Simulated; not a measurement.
# Pt_Si (0) in a 54-atom cell of SiC (F-43m), part 2 of 2

Aim: the structure, spin and electronic states of Pt_Si in SiC (F-43m) with charge 0. The model is a cell of 54 host atoms with 1 Si taken out and 1 Pt put in.

Plane-wave PAW DFT, r2SCAN; relaxation and single points of a defect supercell.

So far: The structure; Geometry, r2SCAN.

## 3. Single point on the relaxed structure

Level of this step: plane-wave PAW DFT, r2SCAN; single point of a neutral defect supercell on the structure relaxed with r2SCAN; PAW set soft_1.

This run also reports how far each state near the gap is spread.

Input file q0.point/input.yaml:

```yaml
crystal:
  checkpoint: "../q0.relax.run"
  host: checkpoint
basis:
  ecutwfc: 500
  xc_grid: 2
hamiltonian:
  xc: r2scan
  pseudopotentials: { kind: paw, paw: { folder: soft_1 } }
kpoints:
  mp_grid: { grid: [2, 2, 2], shift: [0.5, 0.5, 0.5] }
scf:
  occupations: { method: fixed }
  max_iter: 100
output:
  forces: true
  eigenvalues: true
  charged_corrections:
    epsilon: 7.06
    static_epsilon: 10.43
    defect_position: [0.333333, 0.666667, 0.666667]
  eigenstates: { localisation: true }
  populations: true
  band_densities: [{ bands: [v1, v1] }, { bands: [c1, c1] }]
  write_density: true
  write_potential: true
  volumetric_format: npy
checkpoint:
  read: "../q0.relax.run"
  write: "../q0.point.run"
  compress: false
  write_wavefunctions: false
  write_every: 100000
```

The run is started by

```sh
dft run input.yaml --threads 4 --pin off --max-ram 7536MiB --backend cpu --events-out ev --progress --plain --runs-dir out
```

Numbers of over 12 decimals in the logs are rounded to 6 here.

The log of the run:

```text
[...]
crystal.checkpoint: the structure is that of <dir>, a `relax` run, at its step 5: its result, under r2scan at a charge of 0 e; 54 atoms read, 0 with a starting moment; crystal.structure_sha256 for this input is
[...]
Crystal: 54 atoms, lattice volume = 558.142 Å³
Basis set: ecut = 500 eV, 14163 PW (Γ), exchange–correlation on 144×144×144 points (8 copies of the dense FFT grid, shifted against one another)
Bands: 169, of which v1, the nominal top of the filled ones, is band 115 counted from 1 (114 counted from 0)
Symmetry: 1 space group operations
[...]
k-points: 4 of 8 (time reversal used)
[...]
Stability of the state it starts from, as read at its close in the unpolarized treatment: not read negative (Ritz values of 1 − χ₀K, real part plus size of imaginary part, from 0.97 to 1.3, by its mixing steps under no symmetry)
[...]
SCF iter   1: F=—  HF=-35960.037747 eV  |F-HF|=—  |Δ(HF+E_count)|=         —  Δρ=6.78e-7  dr2=1.70e-9  dr2_τ=1.09e-10  ethr=2.34e-12  ⟨swp⟩=3.0  Hψ=1597  notcnv=0
[...]
SCF iter   2: F=-35960.037747 eV  HF=-35960.037747 eV  |F-HF|=7.49e-10  |Δ(HF+E_count)|=   1.22e-9  Δρ=4.29e-7  dr2=6.89e-10  dr2_τ=2.47e-11  ethr=1.00e-12  ⟨swp⟩=7.0  Hψ=3113  notcnv=0
SCF 1 converged in 2 iterations: F = -35960.037747 eV  dr2 = 6.89e-10
[...]
SCF converged after 2 iterations
Free energy (F): -35960.037747 eV
[...]
Internal energy: -35960.037747 eV  (E = F + TS)
E sigma→0 (E₀):  -35960.037747 eV
Fermi energy:    11.134431 eV
[...]
--- Forces (eV/Å), atoms counted from 1 ---
  atom   1  Si     0.01129194    -0.00153902    -0.00117753
  atom   2  C     -0.00031896    -0.00212086    -0.00382989
  [... 2 atoms left out ...]
  atom   5  Si     0.00020287     0.00172205     0.00664504
  [... 12 atoms left out ...]
  atom  18  C      0.00669808    -0.00034610    -0.00221831
  [... 2 atoms left out ...]
  atom  21  Si     0.00907725    -0.01172271     0.01213717
  [... 1 atom left out ...]
  atom  23  Si     0.00405179    -0.00449678     0.00386587
  [... 6 atoms left out ...]
  atom  30  C     -0.01187064     0.00499361    -0.01015932
  atom  31  Si     0.00343871     0.00828957    -0.00145970
  [... 2 atoms left out ...]
  atom  34  C     -0.01028783    -0.00029507    -0.00716119
  atom  35  Pt     0.01325982    -0.00071018     0.00328840
  atom  36  C      0.00850756    -0.00586886    -0.00786411
  [... 16 atoms left out ...]
  atom  53  Si    -0.00291553     0.00989899     0.00174949
  [... 1 atom left out ...]
  max |Σ_I F_I| component: 3.80e-3 eV/Å
--- Band table (eV) ---
[...]
[... further k-points left out ...]
--- Löwdin populations: 54 sites ---
  site symbol       q [e]
     0     Si      2.9443
     1      C      4.9699
  [... 2 atoms left out ...]
     4     Si      2.9654
  [... 12 atoms left out ...]
    17      C      4.8766
  [... 2 atoms left out ...]
    20     Si      2.9653
  [... 1 atom left out ...]
    22     Si      2.9599
  [... 6 atoms left out ...]
    29      C      4.8761
    30     Si      2.9599
  [... 2 atoms left out ...]
    33      C      4.8765
    34     Pt     17.0931
    35      C      4.8572
  [... 16 atoms left out ...]
    52     Si      2.9596
  [... 1 atom left out ...]
  spilling = 0.009962 (of n_electrons = 230.000000)
--- Band densities, each state counted as filled ---
  window                                       electrons  max residual (eV)  cut levels
  bands: [v1, v1]                               2.000000             1.2e-9           0
  bands: [c1, c1]                               2.000000             1.5e-5           0
```

It took 21 s on 4 threads of Arm Neoverse V2, shared host; peak memory 2.5 GiB; 83 s of CPU time.

From eigenstates.tsv, first k-point; energies on the run's zero. The participation number counts the atoms that a state is spread over, of 54; bands count from 0.

```tsv
spin	band	energy (eV)	occupation	participation	largest share on	share
both	109	8.911	2.00	36.3	Pt35	0.05
both	110	9.197	2.00	19.2	Pt35	0.16
both	111	9.198	2.00	19.1	Pt35	0.16
both	112	9.479	2.00	34.0	C38	0.05
both	113	9.479	2.00	34.0	C38	0.05
both	114	11.134	2.00	7.5	Pt35	0.27
both	115	11.541	0.00	8.1	Pt35	0.25
both	116	11.543	0.00	8.1	Pt35	0.25
both	117	12.752	0.00	47.9	Si37	0.03
both	118	12.799	0.00	47.9	Si9	0.03
both	119	12.799	0.00	47.9	Si9	0.03
```

Under r2SCAN at the first k-point of a 2×2×2 shifted mesh, the highest filled state is spread over 8 of 54 atoms, and the lowest empty one, 0.41 eV above it, is spread over 8 of 54 atoms.

Valence electrons by atom (Löwdin), nearest atoms first, with the excess over far atoms of the same element, which can also hold differences between inequivalent host sites (the log counts sites from 0):

```tsv
atom	distance from the centre (Å)	electrons	excess
Pt35	0.02	17.093	-
C36	2.03	4.857	-0.111
C34	2.05	4.877	-0.092
C18	2.05	4.877	-0.092
C30	2.06	4.876	-0.092
Si23	3.09	2.960	0.015
Si31	3.09	2.960	0.015
Si53	3.09	2.960	0.014
```

Smooth density of the highest filled band in the ac plane at fractional y = 0.667, through the centre, with atoms of Si and Pt within 0.45 Å of it.

Values in Å⁻³, 13 rows by 16 columns, each cell a mean:
```
0.00 0.00 0.01 0.00 0.00 0.00 0.01 0.00 0.00 0.00 0.00 0.00 0.00 0.00 0.00 0.01
0.01 0.01 0.02 0.02 0.02 0.01 0.01 0.01 0.01 0.00 0.00 0.00 0.00 0.00 0.00 0.01
0.01 0.02 0.02 0.03 0.07 0.03 0.02 0.02 0.01 0.01 0.00 0.00 0.00 0.00 0.00 0.01
0.01 0.01 0.02 0.03 0.16 0.13 0.05 0.02 0.01 0.01 0.00 0.00 0.01 0.00 0.00 0.00
0.00 0.00 0.01 0.03 0.12 0.17 0.14 0.06 0.02 0.01 0.00 0.00 0.00 0.00 0.00 0.00
0.00 0.00 0.00 0.01 0.03 0.08 0.08 0.05 0.03 0.01 0.00 0.00 0.00 0.00 0.00 0.00
0.00 0.00 0.00 0.00 0.01 0.01 0.02 0.02 0.02 0.01 0.00 0.00 0.00 0.00 0.00 0.00
0.00 0.00 0.00 0.00 0.00 0.00 0.01 0.02 0.01 0.01 0.00 0.00 0.00 0.00 0.00 0.00
0.00 0.00 0.00 0.00 0.00 0.00 0.01 0.01 0.01 0.01 0.00 0.00 0.00 0.00 0.00 0.00
0.00 0.00 0.00 0.00 0.00 0.00 0.00 0.00 0.01 0.01 0.01 0.00 0.00 0.00 0.00 0.00
0.00 0.00 0.00 0.00 0.00 0.00 0.00 0.00 0.00 0.00 0.00 0.00 0.01 0.00 0.00 0.00
0.00 0.00 0.00 0.00 0.00 0.00 0.01 0.00 0.00 0.00 0.00 0.00 0.01 0.01 0.00 0.00
0.00 0.00 0.00 0.00 0.00 0.00 0.00 0.00 0.00 0.00 0.00 0.00 0.00 0.00 0.00 0.00
```
Columns run along a (9.2 Å), rows up along c (9.2 Å). Atoms in or near the plane, at fractional coordinates: Si at (0.00, 0.00), Si at (0.00, 0.33), Si at (0.00, 0.67), Si at (0.33, 0.00), Si at (0.33, 0.33), Pt at (0.33, 0.67), Si at (0.67, 0.00), Si at (0.67, 0.33), Si at (0.67, 0.67).

Smooth density of the lowest empty band in the ac plane at fractional y = 0.667, through the centre, with atoms of Si and Pt within 0.45 Å of it.

Values in Å⁻³, 13 rows by 16 columns, each cell a mean:
```
0.00 0.00 0.00 0.00 0.01 0.01 0.01 0.01 0.00 0.00 0.00 0.00 0.00 0.00 0.00 0.00
0.01 0.00 0.00 0.01 0.02 0.02 0.01 0.01 0.01 0.00 0.00 0.00 0.00 0.00 0.00 0.01
0.02 0.01 0.00 0.02 0.05 0.03 0.05 0.03 0.01 0.01 0.00 0.01 0.01 0.01 0.00 0.01
0.01 0.00 0.01 0.02 0.08 0.20 0.09 0.04 0.02 0.00 0.00 0.01 0.01 0.01 0.01 0.01
0.00 0.00 0.02 0.06 0.13 0.17 0.12 0.01 0.02 0.01 0.00 0.00 0.00 0.00 0.00 0.00
0.00 0.00 0.01 0.03 0.08 0.09 0.06 0.02 0.01 0.01 0.00 0.00 0.00 0.00 0.00 0.00
0.00 0.00 0.00 0.01 0.02 0.03 0.02 0.01 0.00 0.00 0.00 0.00 0.00 0.00 0.00 0.00
0.00 0.00 0.00 0.00 0.00 0.01 0.01 0.02 0.01 0.00 0.00 0.00 0.00 0.00 0.00 0.00
0.00 0.00 0.00 0.00 0.00 0.00 0.01 0.02 0.01 0.00 0.00 0.00 0.00 0.00 0.00 0.00
0.00 0.00 0.00 0.00 0.00 0.00 0.01 0.01 0.00 0.00 0.00 0.00 0.00 0.00 0.00 0.00
0.00 0.00 0.00 0.00 0.00 0.00 0.01 0.01 0.00 0.00 0.00 0.00 0.00 0.00 0.00 0.00
0.00 0.00 0.00 0.00 0.00 0.00 0.01 0.01 0.00 0.00 0.00 0.00 0.00 0.00 0.00 0.00
0.00 0.00 0.00 0.00 0.00 0.00 0.01 0.01 0.00 0.00 0.00 0.00 0.00 0.00 0.00 0.00
```
Columns run along a (9.2 Å), rows up along c (9.2 Å). Atoms in or near the plane, at fractional coordinates: Si at (0.00, 0.00), Si at (0.00, 0.33), Si at (0.00, 0.67), Si at (0.33, 0.00), Si at (0.33, 0.33), Pt at (0.33, 0.67), Si at (0.67, 0.00), Si at (0.67, 0.33), Si at (0.67, 0.67).

Valence density in the ac plane at fractional y = 0.667, through the centre, with atoms of Si and Pt within 0.45 Å of it. It is the smooth field of the valence electrons, not physical close to the nuclei.

Values in units of 1e0 e/Å³, 13 rows by 16 columns, each cell a mean:
```
0.3 0.3 0.2 0.2 0.2 0.3 0.3 0.3 0.2 0.2 0.3 0.3 0.3 0.2 0.2 0.3
0.6 0.6 0.3 0.1 0.2 0.4 0.7 0.5 0.2 0.1 0.3 0.6 0.5 0.2 0.1 0.2
0.6 0.8 0.6 0.5 0.8 0.6 0.7 0.8 0.5 0.3 0.3 0.7 0.9 0.6 0.3 0.3
0.4 0.7 0.6 1.1 5.3 6.2 1.9 0.6 0.6 0.5 0.3 0.5 0.8 0.7 0.6 0.3
0.2 0.3 0.3 0.5 3.9 9.4 5.8 0.8 0.3 0.3 0.2 0.2 0.3 0.3 0.3 0.2
0.5 0.5 0.2 0.1 0.4 1.9 2.3 0.7 0.2 0.1 0.3 0.5 0.4 0.2 0.1 0.2
0.5 0.9 0.6 0.3 0.2 0.3 0.6 0.6 0.3 0.2 0.3 0.7 0.8 0.5 0.2 0.2
0.5 0.8 0.9 0.6 0.3 0.4 0.7 0.8 0.7 0.4 0.3 0.6 0.9 0.8 0.5 0.3
0.2 0.4 0.4 0.4 0.3 0.2 0.4 0.5 0.5 0.4 0.2 0.3 0.5 0.4 0.4 0.2
0.4 0.4 0.2 0.1 0.2 0.4 0.4 0.3 0.2 0.2 0.3 0.4 0.3 0.2 0.1 0.3
0.5 0.8 0.4 0.2 0.2 0.4 0.7 0.6 0.2 0.1 0.3 0.6 0.7 0.3 0.1 0.2
0.6 0.9 0.9 0.5 0.3 0.4 0.8 0.9 0.6 0.3 0.3 0.7 1.0 0.8 0.4 0.3
0.3 0.6 0.6 0.6 0.3 0.2 0.5 0.6 0.6 0.5 0.2 0.4 0.6 0.6 0.5 0.2
```
Columns run along a (9.2 Å), rows up along c (9.2 Å). Atoms in or near the plane, at fractional coordinates: Si at (0.00, 0.00), Si at (0.00, 0.33), Si at (0.00, 0.67), Si at (0.33, 0.00), Si at (0.33, 0.33), Pt at (0.33, 0.67), Si at (0.67, 0.00), Si at (0.67, 0.33), Si at (0.67, 0.67).

## 4. Summary of results

| Item | Value |
| --- | --- |
| charge | 0 |
| total moment | none, the run has no spin polarisation |
| energy gained in the first finished relaxation of this state as set up | 2.86 eV, from the randomly displaced start |
| largest displacement from the ideal sites | 0.17 Å |
| neighbours of Pt35 | C 2.04, C 2.05, C 2.05, C 2.05, Si 3.08, Si 3.08, Si 3.09, Si 3.10, Si 3.10, Si 3.10, Si 3.10, Si 3.10, Si 3.10, Si 3.11 Å |
| move of Pt35 off its site | 0.02 Å |
| highest filled state at the first k-point | spread over 8 of 54 atoms |
| lowest empty state at the first k-point | 0.41 eV above it, spread over 8 of 54 atoms |

At charge 0 the cell relaxes by 2.86 eV from its start (a figure that depends in part on that start) in its first finished relaxation; after the last one (r2SCAN) atoms stand up to 0.17 Å from the ideal sites; at the first k-point the highest filled state is spread over 8 of 54 atoms and the lowest empty one lies 0.41 eV above it. place-levels (r2SCAN) holds charge 0 at 0 μB (lowest) and 2 μB (0.16 eV over the lowest), and puts (+1/0) at 0.89 eV and (0/−1) at 1.71 eV above the valence top, with a gap of 1.71 eV. The energy fell by 2.859 eV from the randomly displaced start; against the sites as typed, C34 ends farthest off, by 0.17 Å, once the mean shift is taken out. Keep in mind: r2SCAN makes the gap too small and tends to spread out bound carriers; spin–orbit coupling, which can matter with heavy atoms, is left out.

[Logs are printed without paths, hosts, clocks, repeated set-up lines and the standing remarks that a program may print on its own settings, such as how far it seeks lower states.]

[Hosts, paths, dates, database ids (printed as entryN), source tags and the programs' standing remarks are cut or masked in the printed files.]

[A defect's name tells the site on which it was built; relaxed atoms can leave that site.]

[For some hosts the program warned that the k-mesh of the response run may be too coarse for force constants and the static dielectric constant; such warnings are not shown here.]
